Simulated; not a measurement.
# Ni3Sn2S2: which magnetic order is lowest, part 2 of 2

Aim: find out whether Ni3Sn2S2 carries moments, and which collinear order costs least.

Plane-wave spin-polarised DFT; first run at PBEsol; each input names its own settings.

So far. Step 2 (Run 1 (ferro +++)): The run ends non-magnetic by the rule used here (no moment over 0.15 μB; the largest is 0.000). Step 3 (Run 2 (ferri ++−)): The run ends non-magnetic by the rule used here (no moment over 0.15 μB; the largest is 0.000).

## Step 3: Run 2 (ferri ++−) (continued)

Level of this step: PBEsol; plane-wave spin-polarised DFT, collinear, default PAW files, self-consistent single point.

ELF in the ac plane of the conventional cell at fractional y = 0.000, with atoms of Ni and Sn and S within 0.2 Å of it. It is the smooth field of the valence electrons, not physical close to the nuclei.

Values, 24 rows by 15 columns, each cell a mean:
```
0.06 0.16 0.30 0.34 0.26 0.21 0.33 0.46 0.40 0.25 0.21 0.33 0.32 0.24 0.09
0.25 0.26 0.25 0.23 0.20 0.19 0.20 0.21 0.21 0.19 0.19 0.22 0.24 0.26 0.26
0.44 0.37 0.22 0.10 0.10 0.17 0.24 0.28 0.26 0.21 0.13 0.09 0.16 0.31 0.42
0.85 0.81 0.62 0.27 0.08 0.11 0.17 0.21 0.19 0.13 0.08 0.15 0.47 0.75 0.84
0.38 0.69 0.81 0.55 0.18 0.10 0.11 0.13 0.12 0.10 0.12 0.36 0.74 0.80 0.49
0.25 0.64 0.78 0.53 0.23 0.16 0.16 0.17 0.17 0.16 0.18 0.38 0.70 0.77 0.39
0.64 0.64 0.46 0.25 0.19 0.20 0.25 0.29 0.27 0.22 0.19 0.20 0.35 0.59 0.65
0.33 0.26 0.19 0.19 0.20 0.19 0.26 0.34 0.30 0.21 0.19 0.20 0.18 0.22 0.31
0.23 0.21 0.18 0.19 0.19 0.19 0.23 0.28 0.26 0.20 0.19 0.19 0.18 0.19 0.23
0.34 0.33 0.29 0.24 0.20 0.19 0.18 0.18 0.18 0.18 0.19 0.22 0.27 0.32 0.34
0.23 0.29 0.33 0.30 0.20 0.14 0.12 0.12 0.12 0.13 0.16 0.26 0.32 0.31 0.25
0.02 0.12 0.29 0.26 0.15 0.08 0.07 0.07 0.07 0.07 0.11 0.22 0.29 0.21 0.04
0.06 0.16 0.30 0.27 0.16 0.09 0.08 0.09 0.08 0.09 0.12 0.23 0.30 0.24 0.08
0.30 0.32 0.34 0.30 0.21 0.16 0.14 0.14 0.14 0.15 0.18 0.26 0.33 0.33 0.31
0.32 0.30 0.25 0.21 0.19 0.19 0.20 0.21 0.21 0.19 0.19 0.20 0.23 0.28 0.31
0.22 0.19 0.17 0.20 0.20 0.19 0.24 0.31 0.28 0.20 0.19 0.20 0.18 0.18 0.21
0.44 0.36 0.22 0.19 0.19 0.19 0.26 0.34 0.31 0.22 0.19 0.19 0.19 0.30 0.42
0.59 0.71 0.60 0.33 0.20 0.20 0.23 0.25 0.24 0.21 0.19 0.25 0.48 0.70 0.65
0.15 0.60 0.80 0.57 0.24 0.14 0.14 0.14 0.14 0.14 0.17 0.41 0.74 0.76 0.30
0.61 0.78 0.79 0.48 0.15 0.09 0.12 0.14 0.13 0.10 0.10 0.30 0.69 0.82 0.67
0.79 0.71 0.48 0.18 0.08 0.12 0.20 0.24 0.23 0.16 0.09 0.11 0.34 0.63 0.77
0.32 0.27 0.19 0.12 0.12 0.18 0.23 0.25 0.24 0.21 0.15 0.11 0.15 0.24 0.30
0.22 0.26 0.28 0.28 0.23 0.19 0.22 0.25 0.24 0.20 0.20 0.26 0.28 0.28 0.24
0.02 0.11 0.29 0.35 0.26 0.21 0.37 0.56 0.46 0.26 0.21 0.34 0.33 0.20 0.04
```
Columns run along a (5.5 Å), rows up along c (13.2 Å), edges of the conventional cell, whose origin can differ from the input's. Atoms in or near the plane, at fractional coordinates: Ni at (0.50, 0.00), Sn at (0.00, 0.50), Sn at (0.00, 0.00), S at (0.00, 0.21), S at (0.00, 0.78).

## Step 4: Order 3, typed as antiferro q=(1/2,1/2,1/2) +−+−−+

Wavevectors q are in fractions of the reciprocal vectors of the first cell as typed.

This order needs a doubled cell of 14 atoms.

Input file input.yaml:

```yaml
crystal:
  lattice:
    - [5.4594479, 3.1520137146, 8.7790718284]
    - [0.0, 3.1520137146, 8.7790718284]
    - [2.72972395, -1.5760068574, 8.7790718284]
  atoms:
    - { symbol: Ni, position: [0.5, 0.5, 0.5], spin: 1.0 }
    - { symbol: Ni, position: [0.0, 0.5, 0.5], spin: -1.0 }
    - { symbol: Ni, position: [0.0, 0.0, 0.5], spin: 1.0 }
    - { symbol: Ni, position: [0.5, 0.0, 0.5], spin: -1.0 }
    - { symbol: Ni, position: [0.0, 0.5, 0.0], spin: -1.0 }
    - { symbol: Ni, position: [0.5, 0.5, 0.0], spin: 1.0 }
    - { symbol: Sn, position: [0.75, 0.5, 0.5] }
    - { symbol: Sn, position: [0.25, 0.5, 0.5] }
    - { symbol: Sn, position: [0.0, 0.0, 0.0] }
    - { symbol: Sn, position: [0.5, 0.0, 0.0] }
    - { symbol: S, position: [0.8925, 0.215, 0.215] }
    - { symbol: S, position: [0.3925, 0.215, 0.215] }
    - { symbol: S, position: [0.6075, 0.785, 0.785] }
    - { symbol: S, position: [0.1075, 0.785, 0.785] }
magnetization:
  spin_polarized: true
kpoints:
  mp_grid: { grid: [4, 8, 8] }
hamiltonian:
  xc: pbesol
scf:
  occupations: { method: fermi_dirac, width: 0.1 }
  lower_state_search: "off"
checkpoint:
  write: ground.run
  compress: false
  write_wavefunctions: false
  write_every: 100000
```

On the command line:

```
> dft run input.yaml --threads 4 --pin off --max-ram 15360MiB --backend cpu --events-out ev --progress --plain --runs-dir out
```

Numbers of over 12 decimals in the logs are rounded to 6 here.

The program printed:

```text
[...]
Free energy (F): -62174.755883 eV
[...]
Internal energy: -62174.503816 eV  (E = F + TS)
E sigma→0 (E₀):  -62174.629850 eV
Entropy (-TS):   -0.252068 eV (-18.005 meV/atom)
Fermi energy:    13.147601 eV
[...]
[key lines of the parts left out:]
SCF converged after 18 iterations
Magnetization: 0.0000 μB (94.0000 up, 94.0000 down)
```

Elapsed: 53 s, on 4 threads of Arm Neoverse V1, shared host; peak memory 2.5 GiB; 3.5 min of CPU time.

The site moment vanishes on all atoms.

The run ends non-magnetic by the rule used here (no moment over 0.15 μB; the largest is 0.000).

## Step 5: Run 4 (antiferro q=(1/2,1/2,1/2) +−+−+−)

A self-consistent run from these starting moments shows which magnetic state they lead to.

The cell is doubled to 14 atoms to hold this order.

input.yaml, as its differences from that of step 4:

```diff
@@ -10,4 +10,4 @@
     - { symbol: Ni, position: [0.5, 0.0, 0.5], spin: -1.0 }
-    - { symbol: Ni, position: [0.0, 0.5, 0.0], spin: -1.0 }
-    - { symbol: Ni, position: [0.5, 0.5, 0.0], spin: 1.0 }
+    - { symbol: Ni, position: [0.0, 0.5, 0.0], spin: 1.0 }
+    - { symbol: Ni, position: [0.5, 0.5, 0.0], spin: -1.0 }
     - { symbol: Sn, position: [0.75, 0.5, 0.5] }
```

The program printed:

```text
[...]
Crystal: 14 atoms, lattice volume = 226.609 Å³
Basis set: ecut = 420 eV, 4403 PW (Γ), FFT grids on a1−a3, a2−a3, a3
Bands: 117, of which v1, the nominal top of the filled ones, is band 94 counted from 1 (93 counted from 0)
Symmetry: 12 space group operations
[...]
k-points: 35 of 256
[...]
Starting moments: Σ|m| = 6 μB on 6 of 14 sites
[...]
Free energy (F): -62174.755883 eV
[...]
Internal energy: -62174.503816 eV  (E = F + TS)
E sigma→0 (E₀):  -62174.629849 eV
Entropy (-TS):   -0.252068 eV (-18.005 meV/atom)
Fermi energy:    13.147603 eV
[...]
[key lines of the parts left out:]
SCF converged after 17 iterations
Magnetization: 0.0000 μB (94.0000 up, 94.0000 down)
```

Run time: 24 s. Hardware: 4 threads; peak memory 1.6 GiB; 94 s of CPU time.

The run ends non-magnetic by the rule used here (no moment over 0.15 μB; the largest is 0.000).

## Step 6: Results

| Property | Result |
| --- | --- |
| lowest state found | non-magnetic |
| starts that kept a moment | 0 of 4 |

What this shows: None of the 4 starts keeps a moment, so these runs find no magnetism at this level; orders in larger cells may still exist. The runs' energies spread over under 0.001 meV an atom.

Caveats: Only free energies at a smearing of 0.1 eV are compared; with states at the Fermi level the differences shift at zero width. Only the starts of this study were tried, which is no proof of the ground state: further patterns and wavevectors are not in the ranking. The cell is a database entry; whether it is the phase that this substance takes at low temperature was not checked, so the results belong to this structure alone. The program's own search for lower states was off in the run that this rests on. This state has no gap, for one spin at least. Whether the real crystal is a metal was not checked: correlation or a distortion that this level or cell lacks can open a gap in such compounds.

[Logs and program files are shortened in this print: banners, set-up blocks, solver, clock and traceback lines can be left out without a mark of their own.]

[Logs are printed without paths, hosts, clocks, repeated set-up lines and the standing remarks that a program may print on its own settings, such as how far it seeks lower states.]

[Hosts, paths, dates, database ids (printed as entryN), source tags and the programs' standing remarks are cut or masked in the printed files.]

[Where a cell is said to come from a database of computed structures, the database is the Materials Project.]
